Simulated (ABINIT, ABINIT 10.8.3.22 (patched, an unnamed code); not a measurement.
# NaHO (R3m): G0W0 with ABINIT, start to end

How does a plane-wave GW calculation on NaHO (R3m) run from the first input to the gap?

Program: ABINIT 10.8.3.22 (patched build). Level of theory: LDA and many-body steps on it, plane waves. Results are calculated unless marked as measured.

## (1) The starting structure

Symmetry: R3m, No. 160, trigonal system. The conventional cell has a = 3.811 Å, b = 3.811 Å, c = 7.622 Å, α = 90.00°, β = 90.00°, γ = 120.00°. Nearest to Na lie 3 H at 2.26 Å and 6 O at 2.44 to 2.65 Å. Nearest to H lie 1 O at 0.97 Å and 3 Na at 2.26 Å. Nearest to O lie 1 H at 0.97 Å and 6 Na at 2.44 to 2.65 Å. Farther neighbours and most contacts between anions are not listed.

The cell and positions are those that the Materials Project relaxed with its own functionals (PBE, PBE+U or r2SCAN), kept fixed.

## (2) Ground state

This step: ABINIT 10.8.3.22 (patched build); DFT, LDA, plane waves, norm-conserving pseudopotentials.

The ground-state density comes first.

run.abi reads:

```
acell 3*1.0 Angstrom
rprim 
  1.905653384186 1.100229494321 2.540512334809
  -1.905653384186 1.100229494321 2.540512334809
  -0.000000000000 -2.200458988704 2.540512334782
ntypat 3
znucl 11 1 8
natom 3
typat 1 2 3
xred 
  0.014030000000 0.014030000000 0.014030000000
  0.613306000000 0.613306000000 0.613306000000
  0.485869000000 0.485869000000 0.485869000000
pp_dirpath "pseudos"
pseudos "Na.upf, H.upf, O.upf"
ecut 38
ngkpt 6 6 6
nshiftk 1
shiftk 0 0 0
kptopt 1
chksymbreak 0
nband 13
occopt 1
tolvrs 1e-10
nstep 60
prtwf 0
optforces 0
optstress 0
indata_prefix "in"
outdata_prefix "out"
tmpdata_prefix "tmp"
```

Started as:

```sh
$ abinit run.abi > log
```

Numbers of over 12 decimals in the logs are rounded to 6 here.

The log of the run:

```text
.Version 10.8.3.22 of ABINIT. v10.8.2 released Aug 2026.

 Symmetries : space group R3 m (#160); Bravais hR (rhombohedral)
================================================================================
 Values of the parameters that define the memory need of the present run
     intxc =       0    ionmov =       0      iscf =       7    lmnmax =       5
     lnmax =       5     mgfft =      36  mpssoang =       3    mqgrid =    3001
     natom =       3  nloc_mem =       1    nspden =       1   nspinor =       1
    nsppol =       1      nsym =       6    n1xccc =    2501    ntypat =       3
    occopt =       1   xclevel =       1
-    mband =          13        mffmem =           1         mkmem =          32
       mpw =        2432          nfft =       46656          nkpt =          32
================================================================================
  Rough estimation (10% accuracy) of disk space for files :
================================================================================

--------------------------------------------------------------------------------
------------- Echo of variables that govern the present computation ------------
--------------------------------------------------------------------------------
 -outvars: echo values of preprocessed input variables --------
            acell      1.8897261259E+00  1.8897261259E+00  1.8897261259E+00 Bohr

      chksymbreak           0
             ecut      3.80000000E+01 Hartree
-          fftalg         112

              ixc       -1012
              kpt      0.00000000E+00  0.00000000E+00  0.00000000E+00
                       1.66666667E-01  0.00000000E+00  0.00000000E+00
                       3.33333333E-01  0.00000000E+00  0.00000000E+00
                       5.00000000E-01  0.00000000E+00  0.00000000E+00
                       1.66666667E-01  1.66666667E-01  0.00000000E+00
                       3.33333333E-01  1.66666667E-01  0.00000000E+00
                       5.00000000E-01  1.66666667E-01  0.00000000E+00
                      -3.33333333E-01  1.66666667E-01  0.00000000E+00
                      -1.66666667E-01  1.66666667E-01  0.00000000E+00
   [... 21 further rows ...]
                      -3.33333333E-01  5.00000000E-01  3.33333333E-01
                       5.00000000E-01  5.00000000E-01  5.00000000E-01
         kptrlatt        6    0    0      0    6    0      0    0    6
          kptrlen      3.81080512E+01
P           mkmem          32
            natom           3
            nband          13
            ngfft          36      36      36
             nkpt          32
            nstep          60
             nsym           6
           ntypat           3
              occ      2.000000  2.000000  2.000000  2.000000  2.000000  2.000000
                       2.000000  2.000000  0.000000  0.000000  0.000000  0.000000
                       0.000000
        optforces           0
        optstress           0
            prtwf           0
            rprim      1.9056533842E+00  1.1002294943E+00  2.5405123348E+00
[...]
spgroup         160

           tolvrs      1.00000000E-10

             xred      1.4030000000E-02  1.4030000000E-02  1.4030000000E-02
[...]
znucl       11.00000    1.00000    8.00000

================================================================================

 chkinp: Checking input parameters for consistency.

================================================================================
== DATASET  1 ==================================================================
-   mpi_nproc: 1, omp_nthreads: -1 (-1 if OMP is not activated)

--- !DatasetInfo
iteration_state: {dtset: 1, }
dimensions: {natom: 3, nkpt: 32, mband: 13, nsppol: 1, nspinor: 1, nspden: 1, mpw: 2432, }
cutoff_energies: {ecut:  38.0, pawecutdg:  -1.0, }
electrons: {nelect:   1.60000000E+01, charge:   0.00000000E+00, occopt:   1.00000000E+00, tsmear:   1.00000000E-02, }

 Real(R)+Recip(G) space primitive vectors, cartesian coordinates (Bohr,Bohr^-1):
 R(1)=  3.6011630  2.0791324  4.8008725  G(1)=  0.1388440  0.0801616  0.0694318
 R(2)= -3.6011630  2.0791324  4.8008725  G(2)= -0.1388440  0.0801616  0.0694318
 R(3)=  0.0000000 -4.1582648  4.8008725  G(3)=  0.0000000 -0.1603233  0.0694318
 Unit cell volume ucvol=  2.1567329E+02 bohr^3
 Angles (23,13,12)=  6.90815328E+01  6.90815328E+01  6.90815328E+01 degrees

 getcut: wavevector=  0.0000  0.0000  0.0000  ngfft=  36  36  36
         ecut(hartree)=     38.000   => boxcut(ratio)=   2.04363

--- Pseudopotential description ------------------------------------------------
- Na Generated using ONCVPSP code by D. R. Hamann
- 11.00000   9.00000  180309                  znucl, zion, pspdat
12 -1012 1 -1 1968                            pspcod,pspxc,lmax,lloc,mmax
     nproj     2     2     0
  pspatm : epsatm=    9.37365322
         --- l  ekb(1:nproj) -->
[...]
pspatm: atomic psp has been read  and splines computed

- H Generated using ONCVPSP code by D. R. Hamann
-  1.00000   1.00000  180309                  znucl, zion, pspdat
12 -1012 1 -1 1180                            pspcod,pspxc,lmax,lloc,mmax
     nproj     2     1     0
  pspatm : epsatm=    0.35439867
         --- l  ekb(1:nproj) -->
[...]
1   -0.275071
 pspatm: atomic psp has been read  and splines computed

- O Generated using ONCVPSP code by D. R. Hamann
-  8.00000   6.00000  201201                  znucl, zion, pspdat
12 -1012 2 -1 926                             pspcod,pspxc,lmax,lloc,mmax
     nproj     2     2     1
  pspatm : epsatm=    6.27558587
         --- l  ekb(1:nproj) -->
[...]
2   -1.033686
 pspatm: atomic psp has been read  and splines computed

   2.56058204E+02                                ecore*ucvol(ha*bohr**3)
--------------------------------------------------------------------------------

_setup2: Arith. and geom. avg. npw (full set) are    2412.560    2412.546

================================================================================

--- !BeginCycle
iteration_state: {dtset: 1, }
solver: {iscf: 7, nstep: 60, nline: 4, wfoptalg: 0, }
tolerances: {tolvrs: 1.00E-10, }

     iter   Etot(hartree)      deltaE(h)  residm     vres2
 ETOT  1  -62.606052113920    -6.261E+01 6.686E-02 5.255E+02
 ETOT  2  -62.563025706743     4.303E-02 4.355E-03 5.803E+02
 ETOT  3  -62.752312079257    -1.893E-01 5.190E-03 2.018E+01
 ETOT  4  -62.757293969079    -4.982E-03 7.267E-04 3.498E-01
 ETOT  5  -62.757392883354    -9.891E-05 1.499E-04 7.929E-03
 ETOT  6  -62.757394711601    -1.828E-06 1.323E-04 4.952E-04
 ETOT  7  -62.757394825573    -1.140E-07 2.041E-05 1.016E-05
 ETOT  8  -62.757394828566    -2.993E-09 5.722E-05 1.195E-06
 ETOT  9  -62.757394828776    -2.101E-10 1.377E-05 1.459E-07
 ETOT 10  -62.757394828815    -3.913E-11 3.740E-05 4.435E-10
 ETOT 11  -62.757394828814     5.329E-13 8.897E-06 1.832E-11

 At SCF step   11       vres2   =  1.83E-11 < tolvrs=  1.00E-10 =>converged.

--- !ResultsGS
iteration_state: {dtset: 1, }
comment   : Summary of ground state results
lattice_vectors:
- [  3.6011630,   2.0791324,   4.8008725, ]
- [ -3.6011630,   2.0791324,   4.8008725, ]
- [ -0.0000000,  -4.1582648,   4.8008725, ]
lattice_lengths: [   6.35134,    6.35134,    6.35134, ]
lattice_angles: [ 69.082,  69.082,  69.082, ] # degrees, (23, 13, 12)
lattice_volume:   2.1567329E+02
convergence: {deltae:  5.329E-13, res2:  1.832E-11, residm:  8.897E-06, diffor:  0.000E+00, }
etotal    :  -6.27573948E+01
entropy   :   0.00000000E+00
fermie    :  -2.58065891E-02
cartesian_stress_tensor: null
pressure_GPa: null
xred      :
- [  1.4030E-02,   1.4030E-02,   1.4030E-02, Na]
- [  6.1331E-01,   6.1331E-01,   6.1331E-01,  H]
- [  4.8587E-01,   4.8587E-01,   4.8587E-01,  O]
cartesian_forces: null
force_length_stats: {min: null, max: null, mean: null, }

 Integrated electronic density in atomic spheres:
 ------------------------------------------------
 Atom  Sphere_radius  Integrated_density
[...]
2        2.00000          3.45849196
    3        2.00000          6.26160972
================================================================================

 ----iterations are completed or convergence reached----

 Mean square residual over all n,k,spin=   22.603E-09; max=  88.970E-07
 reduced coordinates (array xred) for    3 atoms
       0.014030000000      0.014030000000      0.014030000000
       0.613306000000      0.613306000000      0.613306000000
       0.485869000000      0.485869000000      0.485869000000
 rms dE/dt=  0.0000E+00; max dE/dt=  0.0000E+00; dE/dt below (all hartree)
    1       0.000000000000      0.000000000000      0.000000000000
    2       0.000000000000      0.000000000000      0.000000000000
    3       0.000000000000      0.000000000000      0.000000000000

 cartesian coordinates (angstrom) at end:
    1     -0.000000    -8.7e-13     0.106930
    2     -0.000000    -3.803e-11     4.674334
    3      0.000000    -3.012e-11     3.703069
 length scales=  1.889726125908  1.889726125908  1.889726125908 bohr
              =  1.000000000000  1.000000000000  1.000000000000 angstroms
 prteigrs : about to open file out_EIG
 Fermi (or HOMO) energy (hartree) =  -0.02581   Average Vxc (hartree)=  -0.34463
 Eigenvalues (hartree) for nkpt=  32  k points:
 kpt#   1, nband= 13, wtk=  0.00463, kpt=  0.0000  0.0000  0.0000 (reduced coord)
  -1.81051   -0.79962   -0.79962   -0.79887   -0.64460   -0.14598   -0.02581   -0.02581
   0.08719    0.44655    0.44655    0.45892    0.59542
 prteigrs : prtvol=0 or 1, do not print more k-points.

--- !EnergyTerms
iteration_state     : {dtset: 1, }
comment             : Components of total free energy in Hartree
kinetic             :  3.93727083942869E+01
hartree             :  2.14289203036214E+01
xc                  : -1.11610480363770E+01
Ewald energy        : -3.50023687077107E+01
psp_core            :  1.18725044553428E+00
local_psp           : -6.09528000717952E+01
non_local_psp       : -1.76300571563742E+01
total_energy        : -6.27573948288145E+01
total_energy_eV     : -1.70771571047840E+03
band_energy         : -1.02548928020765E+01

== END DATASET(S) ==============================================================
================================================================================

 -outvars: echo values of variables after computation  --------
           etotal     -6.2757394829E+01
            nband          13
             nkpt          32
          spgroup         160
 [... the other variables as echoed above ...]

 Calculation completed.
```

It took 23 s on 1 MPI rank of Arm Neoverse V2, shared host; peak memory 0.08 GiB.

This step gave:

| Item | Value |
| --- | --- |
| total energy | -1707.7157 eV |
| gap | 3.075 eV |
| k of the valence top | 0, 0, 0 |
| k of the conduction bottom | 0, 0, 0 |
| least direct gap | 3.075 eV |

The gap is direct, at Γ.

(Continued in part 2 of 3.)

[Paths, hosts, dates, memory and timing lines, banners, echoed tables and standing remarks are left out of the program output.]

[Logs are printed without paths, hosts, clocks, repeated set-up lines and the standing remarks that a program may print on its own settings, such as how far it seeks lower states.]

[Runs of the session that timed out or met a known fault of the program may be left out.]

[Hosts, paths, dates, database ids (printed as entryN), source tags and the programs' standing remarks are cut or masked in the printed files.]

[G0W0 gaps are taken among the corrected bands and points alone; a level outside them can change the order at an edge.]

[Where the unnamed code stands beside ABINIT at settings called matched, ABINIT's density can come from a denser mesh and the files from another edition; pairs whose starting gaps differed by over 0.03 eV were left out, so agreement reads better than it is.]
